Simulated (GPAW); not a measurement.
## Energy-loss spectra of CuI (Marshite) at finite momentum

What would EELS show for CuI (Marshite) at finite q? The cell comes from an older database entry, whose edges can differ from later determinations, mostly by under a per cent.

Method: DFT, PBE, plane-wave PAW (GPAW data sets), scalar-relativistic, RPA, finite momentum transfer, in GPAW 26.7.0.

The database entry behind the starting cell differs from later determinations by our own check (about 0.15 % long (mineral sample)), so it need not match the best structure at ambient conditions.

### Step 1. Starting point

It takes space group F-43m (No. 216, cubic). Conventional cell: a = 6.063 Å, b = 6.063 Å, c = 6.063 Å, α = 90.00°, β = 90.00°, γ = 90.00°. Nearest to I lie 4 Cu at 2.63 Å. Cu has 4 I at 2.63 Å nearest. Farther neighbours and most contacts between anions are not listed.

### Step 2. Ground state

The self-consistent density comes first; it also tells whether there is a gap, which decides the occupations and the need for a Drude term.

This step: DFT, PBE, plane-wave PAW (GPAW data sets), scalar-relativistic, ground state (GPAW 26.7.0).

gs.py reads:

```python
from ase import Atoms
from ase.dft.bandgap import bandgap
from gpaw import GPAW, PW, FermiDirac

atoms = Atoms(['I', 'Cu'],
              cell=[[0.000000000000, 3.031500000000, 3.031500000000],
                    [3.031500000000, 0.000000000000, 3.031500000000],
                    [3.031500000000, 3.031500000000, 0.000000000000]],
              scaled_positions=[[0.000000000000, 0.000000000000, 0.000000000000],
                                [0.750000000000, 0.750000000000, 0.750000000000]],
              pbc=[True, True, True])
atoms.calc = GPAW(mode=PW(500), xc='PBE', kpts={'size': (6, 6, 6), 'gamma': True},
                  occupations=FermiDirac(0.05), maxiter=150, txt='gs.txt')
print('energy (eV)', atoms.get_potential_energy())
print('Fermi level (eV)', atoms.calc.get_fermi_level())
print('valence electrons', atoms.calc.get_number_of_electrons())
print('gap (eV)', bandgap(atoms.calc, output=None)[0])
print('direct gap (eV)', bandgap(atoms.calc, direct=True, output=None)[0])
atoms.calc.write('gs.gpw')
```

The run is started by

```
OMP_NUM_THREADS=1 python gs.py
```

Numbers of over 12 decimals in the logs are rounded to 6 here.

The program printed:

```text
__  _  _
 | _ |_)|_||  |
 |__||  | ||/\| - 26.7.0

Versions:
  Python: 3.12.14
  ASE:    3.29.0
  Numpy:  2.5.5
  Scipy:  1.18.1
  Libxc:  7.0.0

Input parameters:
  mode=PW(ecut=500.0),
  kpts=MonkhorstPack(size=(6, 6, 6), gamma=True),
  maxiter=150,
  occupations=Occupations(name='fermi-dirac', width=0.05, fixmagmom=False),
  xc=XC(name='PBE')

Diagonalizing LCAO Hamiltonian
Converting LCAO to pw mode

[...]
|          1 |         0.824 |     2.000 |
|          2 |         0.824 |     2.000 |
[...]
|         11 |         9.359 |     0.000 |
|         12 |         9.359 |     0.000 |

Gap: 1.137 eV
Transition (v -> c):
  (s=0, k=0, n=8, [0.00, 0.00, 0.00]) -> (s=0, k=0, n=9, [0.00, 0.00, 0.00])
No difference between direct/indirect transitions

--- standard output ---
energy (eV) -5.441324
Fermi level (eV) 5.073370
valence electrons 18.0
gap (eV) 1.137254
direct gap (eV) 1.137254
[key lines of the parts left out:]
Converged in 9 steps
Free energy:      -5.441324
dipole moment: (-27.537024, -27.537024, -27.537024)  # |e|*Ang
```

The job ended after 7.3 s (1 thread of Arm Neoverse V1, shared host; peak memory 0.14 GiB).

This step gave:

| Item | Value |
| --- | --- |
| energy | -5.441 eV |
| Fermi energy | 5.073 eV |
| gap on the k-mesh | 1.137 eV |
| direct gap on the mesh | 1.137 eV |
| electrons | 18 |

There is a gap, 1.14 eV on this mesh (points off the mesh can give less).

### Step 3. Bands for the response

At the fixed density, many empty bands are solved on the mesh of the response, since the spectrum sums over them.

This step: DFT, PBE, plane-wave PAW (GPAW data sets), scalar-relativistic, bands at fixed density (GPAW 26.7.0).

nscf.py reads:

```python
from ase.dft.bandgap import bandgap
from gpaw import GPAW, FermiDirac

calc = GPAW('gs.gpw').fixed_density(kpts={'size': (10, 10, 10), 'gamma': True}, nbands=43, convergence={'bands': 37},
                                    occupations=FermiDirac(0.001), txt='nscf.txt')
print('gap (eV)', bandgap(calc, output=None)[0])
print('direct gap (eV)', bandgap(calc, direct=True, output=None)[0])
print('top band over the Fermi level (eV)', min(calc.get_eigenvalues(kpt=k)[36] for k in range(len(calc.get_ibz_k_points()))) - calc.get_fermi_level())
calc.write('full.gpw', mode='all')
```

The run is started by

```
OMP_NUM_THREADS=1 python nscf.py
```

The program printed:

```text
Diagonalizing LCAO Hamiltonian
Converting LCAO to pw mode
convergence criteria:
- Maximum integral of absolute [eigenst]ate change: 4e-08 eV^2 / valence electron
maximum number of iterations: 150

SCF iterations
|iter     |      energy | eigst |  dens |
|iter:   1||             | +3.58 |       |
|iter:   2||             | +2.09 |       |
|iter:   3||             | +1.15 |       |
[...]
|iter:  16||             | -6.91 |       |
|iter:  17||             | -7.38 |       |
|iter:  18||             | -7.80c|       |
SCF steps: 18
  __  _  _
 | _ |_)|_||  |
 |__||  | ||/\| - 26.7.0

Versions:
  Python: 3.12.14
  ASE:    3.29.0
  Numpy:  2.5.5
  Scipy:  1.18.1
  Libxc:  7.0.0

Input parameters:
  mode=PW(ecut=500.0),
  convergence={'bands': 37},
  gpts=array([24, 24, 24]),
  kpts=MonkhorstPack(size=(10, 10, 10), gamma=True),
  maxiter=150,
  nbands=43,
  occupations=Occupations(name='fermi-dirac', width=0.001, fixmagmom=False),
  parallel={},
  xc=XC(name='PBE')

--- standard output ---
gap (eV) 1.137254
direct gap (eV) 1.137254
top band over the Fermi level (eV) 29.621452
```

It took 89 s on 1 thread; peak memory 0.21 GiB.

### Step 4. Loss at finite momentum

At finite momentum transfer the loss function −Im 1/ε shows plasmons and single-particle transitions.

This step: DFT, PBE, plane-wave PAW (GPAW data sets), scalar-relativistic, RPA, finite momentum transfer (GPAW 26.7.0).

eels.py reads:

```python
import numpy as np
from gpaw.response.df import DielectricFunction

df = DielectricFunction('full.gpw', frequencies={'type': 'nonlinear', 'domega0': 0.03, 'omega2': 8},
                        ecut=60,
                        eta=0.2,
                        nbands=37,
                        txt='df.txt')
for i, q_c in enumerate([[0.1000000000, 0.0000000000, 0.0000000000], [0.2000000000, 0.0000000000, 0.0000000000], [0.5000000000, 0.0000000000, 0.0000000000]]):
    df.get_eels_spectrum(xc='RPA', q_c=np.array(q_c), filename=f'eels_{i}.csv')
```

The run is started by

```
OMP_NUM_THREADS=1 python eels.py
```

The program printed:

```text
Using integrator: PointIntegrator
NonLinearFrequencyDescriptor(from 0.000 to 49.084 eV, 463 points)
Nonperiodic BCs:  [False False False]
Using integrator: PointIntegrator
NonLinearFrequencyDescriptor(from 0.000 to 49.084 eV, 463 points)
Nonperiodic BCs:  [False False False]

Calculating chi0 body with:
    Ground state adapter containing:
    Number of spins: 1
    Number of kpoints: 1000
    Number of irreducible kpoints: 47
    Number of completely occupied states: 9
    Number of partially occupied states: 9

    Linear response parametrization:
    q_c: [0.1, 0.0, 0.0]
    Number of frequency points: 463
    Planewave cutoff: 60.0
    Number of bands: 37
    Number of planewaves: 59
    Broadening (eta): 0.2

Integrating chi0 body.

Symmetries of q_c:
    Direct symmetries (Uq -> q): 6
    Indirect symmetries (TUq -> q): 0
In total 6 allowed symmetries.

220 groups of equivalent kpoints. 78.0% reduction.

Integral kind: spectral function
```

It took 46 s on 1 thread; peak memory 0.31 GiB.

This step gave:

* centre of weight of the strongest loss peak in the window: 17.60 eV

The loss function −Im 1/ε(q,E) has structure finer than the step of the table below, so its rows give means over 1 eV, whole bins alone (the curve runs from 0 to 29.5 eV). Peaks (eV: height): q = 0.18 Å⁻¹ 16.2: 1.42, 18.3: 1.53; q = 0.36 Å⁻¹ 18.3: 1.45; q = 0.90 Å⁻¹ 21.8: 1.15.

The momentum lies along (-0.58, 0.58, 0.58); shown as far as the bands summed reach, 29 eV; sum at mesh points, not converged in k. Table of loss function −Im 1/ε(q,E) by energy loss; means over each step:

```
energy loss (eV)  q = 0.18 Å⁻¹  q = 0.36 Å⁻¹  q = 0.90 Å⁻¹
               1       0.00470       0.00274       0.00142
               2        0.0233        0.0118       0.00375
               3        0.0548        0.0375        0.0109
               4        0.0793        0.0762        0.0350
               5         0.136         0.115        0.0719
               6         0.125         0.113        0.0803
               7         0.142         0.148         0.112
               8         0.269         0.248         0.168
               9         0.330         0.315         0.209
              10         0.347         0.337         0.262
              11         0.519         0.483         0.321
              12         0.728         0.657         0.408
              13         0.900         0.816         0.478
              14          1.14          1.08         0.645
              15          1.24          1.17         0.633
              16          1.36          1.19         0.592
              17          1.28          1.21         0.779
              18          1.39          1.36         0.931
              19          1.44          1.41          1.08
              20          1.17          1.19          1.03
              21          1.03          1.07          1.04
              22         0.976          1.01          1.10
              23         0.833         0.865         0.968
              24         0.784         0.800         0.929
              25         0.723         0.728         0.878
              26         0.627         0.643         0.794
              27         0.579         0.595         0.754
              28         0.502         0.505         0.631
```

### Step 5. Summary of results

```json
{
  "centre of weight of the strongest loss peak in the window (loss at finite momentum, q = 0.18 per Å)": "17.6 eV"
}
```

At q = 0.18 Å⁻¹ the loss function has distinct maxima near 14.5 eV, 16.2 eV and 18.3 eV. Heights and fine structure depend on the k-mesh and the broadening typed. Spin-orbit coupling is left out although heavy atoms are present. The window ends at 29 eV, and stronger loss can lie above it. Excitons are missing, and the PBE gap sets the onset of loss too low as a rule.

[Machine, clock and banner lines and Python warnings are left out of the logs.]

[Logs are printed without paths, hosts, clocks, repeated set-up lines and the standing remarks that a program may print on its own settings, such as how far it seeks lower states.]

[Hosts, paths, dates, database ids (printed as entryN), source tags and the programs' standing remarks are cut or masked in the printed files.]
